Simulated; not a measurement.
# The hydrogen on a lattice site H_O in ZnO (P6_3mc) at charge 0, part 2 of 2

Aim: the structure, spin and electronic states of H_O in ZnO (P6_3mc) with charge 0. The model is a cell of 72 host atoms with 1 O taken out and 1 H put in.

Plane-wave PAW DFT, r2SCAN and HSE06; relaxation and single points of a defect supercell.

So far. Step 3 (Single point): The largest moments in the atoms' spheres: H35 0.01, O20 0.01, O52 0.01, O68 0.01, O4 0.01, O56 0.01 μB.

## (4) Relaxation, HSE06

Level of this step: plane-wave PAW DFT, HSE06; relaxation of all atoms of a supercell; PAW set soft_1.

A change of functional changes the forces, most of all where a carrier localises, so the structure is relaxed again under HSE06.

The sampling is now one point at (¼, ¼, ¼).

q0_M1.hrelax/input.yaml

```yaml
crystal:
  checkpoint: "../q0_M1.relax.run"
  host: checkpoint
basis:
  ecutwfc: 420
  xc_grid: 2
hamiltonian:
  xc: hse06
  pseudopotentials: { kind: paw, paw: { folder: soft_1 } }
kpoints:
  mp_grid: { grid: [1, 1, 1], shift: [0.25, 0.25, 0.25] }
magnetization:
  spin_polarized: true
  initial_magnetization: 1
  spin_locking: { lock_magnetization: hard }
scf:
  occupations: { method: fixed }
  max_iter: 60
output:
  forces: true
  charged_corrections:
    epsilon: [5.3, 5.3, 5.34]
    static_epsilon: [10.11, 10.11, 10.97]
    defect_position: [0.555556, 0.444444, 0.439946]
relax:
  f_tol: 0.03
  max_steps: 40
  escape_saddle: false
checkpoint:
  write: "../q0_M1.hrelax.run"
  compress: false
  write_wavefunctions: true
  write_every: 100000
```

On the command line:

```console
dft run input.yaml --threads 32 --pin off --max-ram 84787MiB --backend cuda --events-out ev --progress --plain --runs-dir out --max-vram 78GiB
```

Numbers of over 12 decimals in the logs are rounded to 6 here.

Output:

```text
[...]
Warning: kpoints.mp_grid.shift: disabling space-group detection — at a shift other than 0 and half a step a hybrid functional's run that is held to the crystal's symmetry can end above its lowest state, and by default nothing tells of it, so the full k-mesh [...]
[...]
exact exchange: scf.exx.singularity resolves to wigner_seitz, which cuts the screened interaction at the faces of the exchange supercell's Wigner-Seitz cell, so that each pair interacts once, at the shortest of its separations (the periodic images that this [...]
[...]
davidson cushion auto → on  (no smearing: the cushion is to keep the highest requested band from converging to the state above it; pin scf.eigensolver.cushion to override)
[...]
Crystal: 72 atoms, lattice volume = 850.248 Å³
Basis set: ecut = 420 eV, 16571 PW (Γ), exchange–correlation on 144×144×144 points (8 copies of the dense FFT grid, shifted against one another)
[...]
Free energy (F): -139368.447390 eV
[...]
Internal energy: -139368.447390 eV  (E = F + TS)
E sigma→0 (E₀):  -139368.447390 eV
Fermi energy:    9.458567 (↑ 9.458567, ↓ 5.712279) eV
[...]
--- Forces (eV/Å), atoms counted from 1 ---
  atom   1  Zn    -0.00124394     0.00147414    -0.00196019
  atom   2  Zn    -0.00351253    -0.00205974    -0.00237189
  [... 4 atoms left out ...]
  [... 66 more lines of this table ...]
  max |Σ_I F_I| component: 1.57e-4 eV/Å
--- Band table (eV) ---
[...]
guard bands above this table: 36 of the run's 394 bands. The solve was not asked for them (output.publish_guard_bands: true or output.eigenvalues: true publishes all)
--- Relaxed structure (3 steps of the walk, 3 accepted, 0 SCFs on fresh bases) ---
  F+E_penalty+E_count = -139368.44738992 eV   max|allowed force component| = 1.923e-2 eV/Å
  atoms:
    - { symbol: Zn, position: [0.219927, 0.109593, 0.249185] }
    - { symbol: Zn, position: [0.110935, 0.222006, -0.000851] }
    [... 4 atoms left out ...]
  [... 66 more lines of this table ...]
[key lines of the parts left out:]
Magnetization: 1.0000 μB (322.0000 up, 321.0000 down)
```

Wall time 35 s (1 × NVIDIA GB200 with 32 threads of Arm Neoverse V2, shared host); peak memory 2.8 GiB.

The steps of the relaxation:

```csv
step,energy less that of the first step (eV),largest force component (eV/Å)
1,0.0000,0.0910
2,-0.0021,0.0547
3,-0.0032,0.0192
```

The atoms that moved most (Å):

```csv
atom,dx,dy,dz,length
Zn33,0.001,0.000,-0.024,0.024
Zn38,-0.012,0.005,0.007,0.015
Zn62,0.009,0.004,0.003,0.010
Zn30,0.000,-0.008,0.003,0.008
Zn58,0.001,0.000,-0.007,0.007
H35,0.004,-0.004,0.005,0.007
O60,0.003,0.001,-0.006,0.007
O28,0.002,-0.003,-0.005,0.006
```

The largest force component ends at 0.0192 eV/Å, within the tolerance of 0.03 eV/Å. The energy fell by 0.00 eV.

Neighbours of H35 at the end:

```csv
atom,distance (Å)
Zn38,2.016
Zn30,2.038
Zn33,2.039
Zn62,2.039
O36,3.169
O32,3.169
O40,3.170
O60,3.170
O28,3.184
O64,3.185
O11,3.200
O43,3.205
O59,3.217
O3,3.218
O67,3.219
O27,3.222
```

## (5) Single point

This run also reports how far each state near the gap is spread, and the spin density at the nuclei.

q0_M1.hyb/input.yaml

```yaml
crystal:
  checkpoint: "../q0_M1.hrelax.run"
  host: checkpoint
basis:
  ecutwfc: 420
  xc_grid: 2
hamiltonian:
  xc: hse06
  pseudopotentials: { kind: paw, paw: { folder: soft_1 } }
kpoints:
  mp_grid: { grid: [1, 1, 1], shift: [0.25, 0.25, 0.25] }
magnetization:
  spin_polarized: true
  initial_magnetization: 1
  spin_locking: { lock_magnetization: hard }
scf:
  occupations: { method: fixed }
  max_iter: 60
output:
  forces: true
  charged_corrections:
    epsilon: [5.3, 5.3, 5.34]
    static_epsilon: [10.11, 10.11, 10.97]
    defect_position: [0.555556, 0.444444, 0.439946]
  eigenvalues: true
  eigenstates: { localisation: true }
  efg: {}
checkpoint:
  read: "../q0_M1.hrelax.run"
  write: "../q0_M1.hyb.run"
  compress: false
  write_wavefunctions: false
  write_every: 100000
```

Output:

```text
[...]
GPU FFT provider: cuFFT
GPU libraries: cuBLAS 13.8.1, cuFFT 12.4.0, cuSOLVER 12.3.2
[...]
Crystal: 72 atoms, lattice volume = 850.248 Å³
Basis set: ecut = 420 eV, 16571 PW (Γ), exchange–correlation on 144×144×144 points (8 copies of the dense FFT grid, shifted against one another)
Bands: 394, of which v1, the nominal top of the filled ones, is band 322 counted from 1 (321 counted from 0)
Symmetry: 1 space group operations
k-points: 1
[...]
GPU buffer pool allocated for 373248 grid points (all kernels)
[...]
Exchange kernel: α = 0.2500, screened, ω = 0.2079 Å⁻¹, Wigner–Seitz truncation, v(0) = 881.5643 eV·Å³, q-mesh 1×1×1, nearest image of the exchange supercell L = 9.70 Å, pair-density grid 45×45×50, without the augmentation charges, whose exchange is taken in [...]
Frozen-core exchange: fock
[...]
WARN: the filled states extend beyond the cell (their overlap across the Brillouin zone is 0.075, against 0 in a metal and nearly 1 for localised states). With one k-point a hybrid's gap, moments and forces can then be wrong. [...]
[...]
Magnetization: 1.0000 μB (322.0000 up, 321.0000 down)
Absolute magnetization: 1.0828 μB (∫|ρ↑−ρ↓|, with the PAW one-centre terms)
[...]
Per-site moments (μB) at R_I (Å): [(0.00227373, 0.809599), (0.00167981, 0.811484), (0.00477263, 0.796027), [... 6 left out ...]
Free energy (F): -139368.447390 eV
[...]
Internal energy: -139368.447390 eV  (E = F + TS)
E sigma→0 (E₀):  -139368.447390 eV
Fermi energy:    9.458568 (↑ 9.458568, ↓ 5.712278) eV
[...]
--- Forces (eV/Å), atoms counted from 1 ---
  atom   1  Zn    -0.00122384     0.00147673    -0.00195871
  atom   2  Zn    -0.00352040    -0.00207697    -0.00237615
  [... 4 atoms left out ...]
  [... 66 more lines of this table ...]
  max |Σ_I F_I| component: 1.29e-5 eV/Å
[...]
--- Band table (eV) ---
[...]
```

The job ended after 17 s (1 × NVIDIA GB200 with 32 threads; peak memory 2.9 GiB; 3.1 min of CPU time).

Under HSE06 at one point at (¼, ¼, ¼), the highest filled state is spin up, spread over 66 of 72 atoms, and the lowest empty one, 0.33 eV above it, is spin down, spread over 68 of 72 atoms.

The largest moments in the atoms' spheres: O32 0.01, O60 0.01, O43 0.01, O27 0.01, O40 0.01, O59 0.01 μB.

Contact couplings A = (2/3) μ0 ge μB gN μN ρs / (2S h), for each element's most abundant magnetic isotope:

```csv
atom,isotope,distance from the centre (Å),contact spin density (e/Å³),A (MHz)
Zn62,67Zn,2.04,2.29,95.3
O67,17O,3.22,0.956,-85.9
O3,17O,3.22,0.948,-85.2
Zn22,67Zn,4.98,1.69,70.1
Zn30,67Zn,2.04,1.36,56.6
```

## (6) What came out

```json
{
  "charge": "0",
  "total moment": "1.00 μB, locked in the input",
  "energy gained in the first finished relaxation of this state as set up": "1.11 eV, from the randomly displaced start",
  "largest displacement from the ideal sites (HSE06)": "0.07 Å, counted against the far atoms",
  "neighbours of H35 (HSE06)": "Zn 2.02, Zn 2.04, Zn 2.04, Zn 2.04, O 3.17, O 3.17, O 3.17, O 3.17, O 3.18, O 3.18, O 3.20, O 3.20, O 3.22, O 3.22 Å",
  "move of H35 off its site": "0.01 Å",
  "states at the filling edge (r2SCAN, 2×2×2 shifted mesh)": "highest filled above lowest empty",
  "largest moment in an atom's sphere (r2SCAN, 2×2×2 shifted mesh)": "0.01 μB on H35, 0.0 Å from the centre",
  "highest filled state at the first k-point (HSE06, one point at (¼, ¼, ¼))": "spin up, spread over 66 of 72 atoms",
  "lowest empty state at the first k-point (HSE06, one point at (¼, ¼, ¼))": "0.33 eV above it, spin down, spread over 68 of 72 atoms",
  "largest moment in an atom's sphere (HSE06, one point at (¼, ¼, ¼))": "0.01 μB on O32, 3.2 Å from the centre; 1 other comes within a tenth of that"
}
```

In words: At charge 0 the cell relaxes by 1.11 eV from its start (a figure that depends in part on that start) in its first finished relaxation; after the last one (HSE06) atoms stand up to 0.07 Å from the ideal sites; at the first k-point (HSE06, one point at (¼, ¼, ¼)) the highest filled state is spread over 66 of 72 atoms and the lowest empty one lies 0.33 eV above it. The energy fell by 1.111 eV from the randomly displaced start; against the sites as typed, Zn30 ends farthest off, by 0.06 Å. Under r2SCAN at a 2×2×2 shifted mesh, the highest filled level lies above the lowest empty one, over k-points or spin channels, which fixed occupations don't describe. Under r2SCAN at a 2×2×2 shifted mesh, the place-levels run that reads this state adds a band-filling term of -0.85 eV, which it does where it finds carriers beyond a band edge of the host. Under r2SCAN the spin or a carrier reads as spread out; as far as it is, those hyperfine couplings shrink as the cell grows and aren't those of a centre alone. Under HSE06, from the first step to the last the energy fell by 0.003 eV, and the largest move was 0.024 Å (Zn33). Under HSE06 the spin or a carrier reads as spread out; as far as it is, those hyperfine couplings shrink as the cell grows and aren't those of a centre alone. Keep in mind (HSE06 results): one k-point off the zone centre stands for the whole zone.

[Logs are printed without paths, hosts, clocks, repeated set-up lines and the standing remarks that a program may print on its own settings, such as how far it seeks lower states.]

[Hosts, paths, dates, database ids (printed as entryN), source tags and the programs' standing remarks are cut or masked in the printed files.]

[A defect's name tells the site on which it was built; relaxed atoms can leave that site.]

[For some hosts the program warned that the k-mesh of the response run may be too coarse for force constants and the static dielectric constant; such warnings are not shown here.]
